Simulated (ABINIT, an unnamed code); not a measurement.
MoS2 (P6_3/mmc), treated twice.

The database entry behind the starting cell differs from later determinations by our own check (about 0.3 % long), so it need not match the best structure at ambient conditions.

```
Mo S
1.0
     3.16900    0.00000    0.00000
    -1.58450    2.74443    0.00000
     0.00000    0.00000   12.32400
Mo S
2 4
Cartesian
  0.0000 1.8296 3.0810
  1.5845 0.9148 9.2430
  0.0000 1.8296 7.6779
  1.5845 0.9148 1.5159
  0.0000 1.8296 10.8081
  1.5845 0.9148 4.6461
```

The cell and positions come from the Crystallography Open Database and are kept as given unless a step says otherwise.

The first (ABINIT, G0W0 on PBEsol, norm-conserving files, 3×3×1 mesh, 97 bands, screening to 114.3 eV, Godby-Needs plasmon pole) moved the gap on the mesh from 1.04 eV to 1.75 eV.

Question: What gap does the second give (ABINIT, G0W0 on PBEsol, norm-conserving files, 3×3×1 mesh, 200 bands, screening to 176.9 eV, Godby-Needs plasmon pole)?

1.73 eV, that is −0.02 eV from the first. More bands and a higher cutoff deepen the correlation part, unequally for the two edges.

In the G0W0 run levels were corrected at 2 k points alone, so a gap called «on the mesh» is the least over those, and an edge elsewhere would be missed.

A denser mesh or path gives a starting gap of 0.85 eV: the GW mesh misses a band edge, so its gaps are not the fundamental one.

Wall times in the study that this comes from, which may hold more runs than are used here (ABINIT, PBEsol, MoS2, 6 atoms, cutoff 36 Ha), all on 4 MPI ranks of Arm Neoverse V2, shared host:

| run | k-mesh | bands | screening cutoff | frequencies | wall time |
| --- | --- | --- | --- | --- | --- |
| SCF | 6×6×2 | – | – | – | 44 s |
| states at fixed density | 3×3×1 | 220 | – | – | 74 s |
| screening | 3×3×1 | 97 | 4.2 Ha | plasmon pole | 18 s |
| G0W0 self-energy | 3×3×1 | 97 | 4.2 Ha | plasmon pole | 7.2 s |
| screening | 3×3×1 | 200 | 6.5 Ha | plasmon pole | 43 s |
| G0W0 self-energy | 3×3×1 | 200 | 6.5 Ha | plasmon pole | 23 s |

Each time is that of one step. Some steps read the files of earlier runs, which need not all be listed here.

[Paths, hosts, dates, memory and timing lines, banners, echoed tables and standing remarks are left out of the program output.]

[Logs are printed without paths, hosts, clocks, repeated set-up lines and the standing remarks that a program may print on its own settings, such as how far it seeks lower states.]

[Runs of the session that timed out or met a known fault of the program may be left out.]

[Hosts, paths, dates, database ids (printed as entryN), source tags and the programs' standing remarks are cut or masked in the printed files.]

[G0W0 gaps are taken among the corrected bands and points alone; a level outside them can change the order at an edge.]

[Where the unnamed code stands beside ABINIT at settings called matched, ABINIT's density can come from a denser mesh and the files from another edition; pairs whose starting gaps differed by over 0.03 eV were left out, so agreement reads better than it is.]
